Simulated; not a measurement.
# The substitutional impurity Y_Sr in SrO (Fm-3m) at charge 0, part 2 of 2

Aim: the structure, spin and electronic states of Y_Sr in SrO (Fm-3m) with charge 0. The model is a cell of 54 host atoms with 1 Sr taken out and 1 Y put in.

Plane-wave PAW DFT, r2SCAN; relaxation and single points of a defect supercell.

So far: The structure; Geometry, r2SCAN.

### 2. Geometry, r2SCAN (continued)

Level of this step: plane-wave PAW DFT, r2SCAN; relaxation of all atoms of a defect supercell; PAW set soft_1.

Step by step:

```
step  energy less that of the first step (eV)  largest force component (eV/Å)
   1                                   0.0000                          1.1988
   2                                  -0.9351                          0.5344
   3                                  -1.2091                          0.3789
   4                                  -1.3008                          0.0960
   5                                  -1.3038                          0.0308
   6                                  -1.3049                          0.0102
   7                                  -1.3053                          0.0106
   8                                  -1.3030                          0.0423
   9                                  -1.3058                          0.0096
  10                                  -1.2928                          0.0878
  11                                  -1.3062                          0.0085
  12                                  -1.3058                          0.0198
```

Relaxation steps 8, 10 were tried and not accepted.

The atoms that moved most (Å, from the sites as typed, ahead of the random displacement, the mean shift of all atoms taken out):

```
atom      dx      dy      dz  length
 O52   0.004  -0.003  -0.213   0.213
 O30   0.003  -0.005   0.211   0.211
 O36  -0.210   0.006  -0.004   0.210
 O48  -0.002  -0.210   0.005   0.210
 O34  -0.007   0.210   0.003   0.210
 O46   0.207   0.001  -0.004   0.207
 O38  -0.004   0.017   0.000   0.018
  O8  -0.017   0.004  -0.001   0.018
```

The largest force component ends at 0.0198 eV/Å, within the tolerance of 0.02 eV/Å. The energy fell by 1.31 eV, counted from the randomly displaced start.

Neighbours of Y27 at the end:

```
atom  distance (Å)
 O52         2.366
 O36         2.370
 O30         2.370
 O34         2.370
 O48         2.370
 O46         2.373
Sr39         3.644
Sr31         3.645
Sr11         3.646
Sr15         3.646
Sr45         3.647
Sr21         3.647
 Sr9         3.647
Sr25         3.647
Sr33         3.647
Sr23         3.647
```

### 3. Single point on the relaxed structure

Defect states can disperse in a cell of this size, so the energy is taken again at a 2×2×2 shifted mesh, on the relaxed structure. This run also reports how far each state near the gap is spread, and the spin density at the nuclei.

The sampling is now a 2×2×2 shifted mesh.

Contents of q0_M1.point/input.yaml:

```yaml
crystal:
  checkpoint: "../q0_M1.relax.run"
  host: checkpoint
basis:
  ecutwfc: 500
  xc_grid: 2
hamiltonian:
  xc: r2scan
  pseudopotentials: { kind: paw, paw: { folder: soft_1 } }
kpoints:
  mp_grid: { grid: [2, 2, 2], shift: [0.5, 0.5, 0.5] }
magnetization:
  spin_polarized: true
  initial_magnetization: 1
  spin_locking: { lock_magnetization: hard }
scf:
  occupations: { method: fermi_dirac, width: 0.01 }
  max_iter: 100
output:
  forces: true
  eigenvalues: true
  charged_corrections:
    epsilon: 3.86
    static_epsilon: 21.43
    defect_position: [0.5, 0.5, 0.5]
  eigenstates: { localisation: true }
  populations: true
  efg: {}
checkpoint:
  read: "../q0_M1.relax.run"
  write: "../q0_M1.point.run"
  compress: false
  write_wavefunctions: false
  write_every: 100000
```

On the command line:

```
$ dft run input.yaml --threads 4 --pin off --max-ram 15073MiB --backend cpu --events-out ev --progress --plain --runs-dir out
```

Numbers of over 12 decimals in the logs are rounded to 6 here.

Log:

```text
[...]
crystal.checkpoint: the structure is that of <dir>, a `relax` run, at its step 12: its result, under r2scan at a charge of 0 e; 54 atoms read, 0 with a starting moment; crystal.structure_sha256 for this input is
Sr, Y: output.efg is read without spin–orbit coupling, which moves field gradients at and beside such atoms by some per cent and up to a factor of two; PAW files take it under magnetization.noncollinear and magnetization.spin_orbit
[...]
Crystal: 54 atoms, lattice volume = 927.516 Å³
Basis set: ecut = 500 eV, 23505 PW (Γ), exchange–correlation on 160×160×160 points (8 copies of the dense FFT grid, shifted against one another)
Bands: 271, of which v1, the nominal top of the filled ones, is band 217 counted from 1 (216 counted from 0)
Symmetry: 1 space group operations
[...]
k-points: 4 of 8 (time reversal used)
[...]
Stability of the state it starts from, as read at its close in the collinear treatment: not read, because the mixer in use, unlike msr1, does not test its closes by its own steps (another_mixer); its run was given moments
Starting moments: Σ|m| = 1 μB on 54 of 54 sites; this step starts from the density that it was given
[...]
SCF iter  10: F=-111735.574328 eV  HF=-111735.574328 eV  |F-HF|=2.79e-9  |Δ(HF+E_count)|=   3.54e-8  Δρ=7.55e-7 (↑7.50e-7 ↓7.55e-7)  dr2=9.50e-9  dr2_τ=2.84e-10  dr2_m=3.50e-11  M=1.000 μB ∫|m|=1.142 μB  ethr=1.09e-11  ⟨swp⟩=3.8  Hψ=5839  notcnv=0
SCF 1 converged in 10 iterations: F = -111735.574328 eV  dr2 = 9.50e-9
[...]
this state was not tested for a lower state beside it, because the mixer in use, unlike msr1, does not test its closes by its own steps (another_mixer; see scf.mixing.algorithm and scf.lower_state_search)
SCF converged after 10 iterations
Magnetization: 1.0000 μB (217.0000 up, 216.0000 down)
Absolute magnetization: 1.1366 μB (∫|ρ↑−ρ↓|, with the PAW one-centre terms)
[...]
Per-site moments (μB) at R_I (Å): [(0.00807529, 1.063102), (-0.00137365, 1.060900), (0.0083553, 1.062164), [... 51 left out ...]
Free energy (F): -111735.574328 eV
[...]
Internal energy: -111735.572551 eV  (E = F + TS)
E sigma→0 (E₀):  -111735.573440 eV
Entropy (-TS):   -0.001777 eV (-0.033 meV/atom)
Fermi energy:    11.613770 (↑ 11.713374, ↓ 9.495515) eV
[...]
--- Forces (eV/Å), atoms counted from 1 ---
  atom   1  Sr    -0.00145559    -0.00305613    -0.00342389
  atom   2  O     -0.00089078     0.00198156     0.00723469
  [... 8 atoms left out ...]
  atom  11  Sr    -0.00184772     0.01438243     0.00025574
  [... 9 atoms left out ...]
  atom  21  Sr    -0.04899707    -0.04079595     0.05803233
  [... 1 atom left out ...]
  atom  23  Sr     0.01858139     0.00106455    -0.00171288
  [... 3 atoms left out ...]
  atom  27  Y     -0.00035998     0.00151870    -0.00248937
  [... 2 atoms left out ...]
  atom  30  O     -0.02831263     0.03506411    -0.01720557
  [... 3 atoms left out ...]
  atom  34  O      0.04802819    -0.01435495    -0.02644595
  [... 1 atom left out ...]
  atom  36  O      0.01428676    -0.04528522     0.03057051
  [... 9 atoms left out ...]
  atom  46  O     -0.00523765    -0.01653783     0.03323828
  [... 1 atom left out ...]
  atom  48  O      0.01729800     0.01430231    -0.03681985
  [... 3 atoms left out ...]
  atom  52  O     -0.03262440     0.02587259     0.02687940
  [... 2 atoms left out ...]
  max |Σ_I F_I| component: 1.05e-3 eV/Å
--- PAW observables at the nuclei: V_zz in 10²¹ V/m², potentials from the cell's mean, atoms counted from 1 ---
  [... 20 lines on atoms farther from the defect left out ...]
  atom  11  Sr V_zz =    +2.663603   η = 0.1665   by run symmetry: allowed
            electrostatic potential = -5511.330035 V   contact ρ = 414135.548362 e/Å³   contact ρ_s (e/Å³): all electrons -0.048313, valence -0.055807
  [... 18 lines on atoms farther from the defect left out ...]
  atom  21  Sr V_zz =    +2.689074   η = 0.2598   by run symmetry: allowed
[...]
atom  23  Sr V_zz =    +2.747715   η = 0.2749   by run symmetry: allowed
[...]
atom  27  Y  V_zz =    -0.164962   η = 0.7777   by run symmetry: allowed
[...]
atom  30  O  V_zz =    +1.122537   η = 0.1239   by run symmetry: allowed
[...]
atom  34  O  V_zz =    +1.135455   η = 0.1259   by run symmetry: allowed
[...]
atom  36  O  V_zz =    +1.135047   η = 0.1237   by run symmetry: allowed
[...]
atom  46  O  V_zz =    +1.148960   η = 0.1199   by run symmetry: allowed
[...]
atom  48  O  V_zz =    +1.137203   η = 0.1149   by run symmetry: allowed
[...]
atom  52  O  V_zz =    +1.105778   η = 0.1339   by run symmetry: allowed
[...]
--- Band table (eV; the first three rows and the last of 8) ---
[...]
[... further k-points left out ...]
--- Löwdin populations: 54 sites ---
  site symbol       q [e]    m [muB]
     0     Sr      8.3314     0.0009
     1      O      7.3660    -0.0028
  [... 8 atoms left out ...]
    10     Sr      8.3186     0.0018
  [... 9 atoms left out ...]
    20     Sr      8.3197     0.0022
  [... 1 atom left out ...]
    22     Sr      8.3203     0.0021
  [... 3 atoms left out ...]
    26      Y     10.0870     0.0677
  [... 2 atoms left out ...]
    29      O      7.2146    -0.0018
  [... 3 atoms left out ...]
    33      O      7.2148    -0.0018
  [... 1 atom left out ...]
    35      O      7.2146    -0.0017
  [... 9 atoms left out ...]
    45      O      7.2157    -0.0018
  [... 1 atom left out ...]
    47      O      7.2148    -0.0018
  [... 3 atoms left out ...]
    51      O      7.2133    -0.0017
  [... 2 atoms left out ...]
  spilling = 0.019253 (of n_electrons = 433.000000)
```

Run time: 3.2 min. Hardware: 4 threads of Intel Xeon Platinum 8375C at 2.90GHz (Ice Lake), shared host; peak memory 6.7 GiB.

The column dr2 measures how far the density is from self-consistency, as an energy; F and HF (Harris–Foulkes) agree once it is small.

Under r2SCAN at a 2×2×2 shifted mesh the largest force component on this structure is 0.08 eV/Å.

From eigenstates.tsv, first k-point; energies on the run's zero. The participation number counts the atoms that a state is spread over, of 54; bands count from 0.

```
spin  band  energy (eV)  occupation  participation  largest share on  share
down   210        7.358        1.00           20.6               O50   0.08
down   211        7.370        1.00           18.0               O54   0.11
down   212        7.374        1.00           18.6               O26   0.09
down   213        7.376        1.00           17.7               O54   0.11
down   214        7.458        1.00           21.4               O28   0.07
down   215        7.461        1.00           21.3               O28   0.07
down   216       11.748        0.00           47.5               Y27   0.03
down   217       11.777        0.00           47.8               Y27   0.03
down   218       11.818        0.00           47.7               Y27   0.04
down   219       12.270        0.00           48.4              Sr47   0.03
down   220       12.284        0.00           48.3               Sr7   0.03
  up   211        7.370        1.00           18.1               O54   0.11
  up   212        7.374        1.00           18.6               O26   0.09
  up   213        7.377        1.00           17.8               O54   0.11
  up   214        7.459        1.00           21.5               O28   0.07
  up   215        7.462        1.00           21.3               O28   0.07
  up   216       11.693        0.89           47.4               Y27   0.03
  up   217       11.734        0.11           47.6               Y27   0.03
  up   218       11.778        0.00           47.5               Y27   0.04
  up   219       12.232        0.00           48.2              Sr19   0.03
  up   220       12.235        0.00           48.3              Sr15   0.03
  up   221       12.262        0.00           48.6               Sr1   0.03
```

Löwdin populations of the atoms near the centre, and their excess over far atoms of the same element, which can also hold differences between inequivalent host sites (the log counts sites from 0):

```
atom  distance from the centre (Å)  electrons  excess
 Y27                          0.01     10.087       -
 O30                          2.36      7.215  -0.157
 O48                          2.37      7.215  -0.157
 O36                          2.37      7.215  -0.157
 O52                          2.37      7.213  -0.159
 O34                          2.37      7.215  -0.157
 O46                          2.38      7.216  -0.156
Sr11                          3.64      8.319  -0.013
```

The atoms' spheres hold 0.24 of the 1 μB, none over 0.02 μB.

Contact couplings A = (2/3) μ0 ge μB gN μN ρs / (2S h), for each element's most abundant magnetic isotope:

```
atom  isotope  distance from the centre (Å)  contact spin density (e/Å³)  A (MHz)
 Y27      89Y                          0.01                       -0.118      3.8
 Sr5     87Sr                          5.16                      -0.0852      2.5
Sr49     87Sr                          5.17                      -0.0851      2.5
Sr17     87Sr                          5.16                      -0.0850      2.4
Sr37     87Sr                          5.17                      -0.0850      2.4
Sr13     87Sr                          5.17                      -0.0849      2.4
Sr41     87Sr                          5.16                      -0.0849      2.4
Sr47     87Sr                          6.32                      -0.0628      1.8
 Sr7     87Sr                          6.31                      -0.0628      1.8
Sr35     87Sr                          6.30                      -0.0627      1.8
```

From the caveats of place-levels on the r2SCAN run of this state at a 2×2×2 shifted mesh, each cut to its opening words:

- charge 0 (1 μB): a band-filling correction moves a carrier to the host's band edge, which changes its energy by -0.094 eV
- charge 0 (1 μB): its alignment with the host at atomic sites is doubtful: the cell is too small to show whether the defect's potential has decayed: take a larger one
- charge 0 (1 μB): its moments are held at its close (magnetization.spin_locking), by a field of 0.089 eV a Bohr magneton, and its energy and levels are of the state that this [...]
- charge 0 (1 μB): flagged: stability check not made

### 4. Summary of results

```json
{
 "charge": "0",
 "total moment": "1.00 μB, locked in the input",
 "energy gained in the first finished relaxation of this state as set up": "1.31 eV, from the randomly displaced start",
 "largest displacement from the ideal sites": "0.21 Å",
 "neighbours of Y27": "O 2.37, O 2.37, O 2.37, O 2.37, O 2.37, O 2.37 Å",
 "move of Y27 off its site": "0.00 Å",
 "states at the filling edge": "filled in part"
}
```

What this shows: At charge 0 the cell relaxes by 1.31 eV from its start (a figure that depends in part on that start) in its first finished relaxation; after the last one (r2SCAN) atoms stand up to 0.21 Å from the ideal sites. place-levels (r2SCAN) holds charge 0 at 1 μB, and puts (+1/0) at 3.84 eV (with band filling) and (0/−1) at 3.85 eV (with band filling) above the valence top, with a gap of 3.80 eV. The energy fell by 1.306 eV from the randomly displaced start; against the sites as typed, O52 ends farthest off, by 0.21 Å, once the mean shift is taken out. Under r2SCAN at a 2×2×2 shifted mesh, some levels at the filling edge are filled in part, under a smearing of 0.01 eV. Under r2SCAN at a 2×2×2 shifted mesh, the place-levels run that reads this state adds a band-filling term of -0.09 eV, which it does where it finds carriers beyond a band edge of the host. Under r2SCAN the spin or a carrier reads as spread out; as far as it is, those hyperfine couplings shrink as the cell grows and aren't those of a centre alone. What this leaves open: r2SCAN makes the gap too small and tends to spread out bound carriers.

[Logs are printed without paths, hosts, clocks, repeated set-up lines and the standing remarks that a program may print on its own settings, such as how far it seeks lower states.]

[Hosts, paths, dates, database ids (printed as entryN), source tags and the programs' standing remarks are cut or masked in the printed files.]

[A defect's name tells the site on which it was built; relaxed atoms can leave that site.]

[For some hosts the program warned that the k-mesh of the response run may be too coarse for force constants and the static dielectric constant; such warnings are not shown here.]
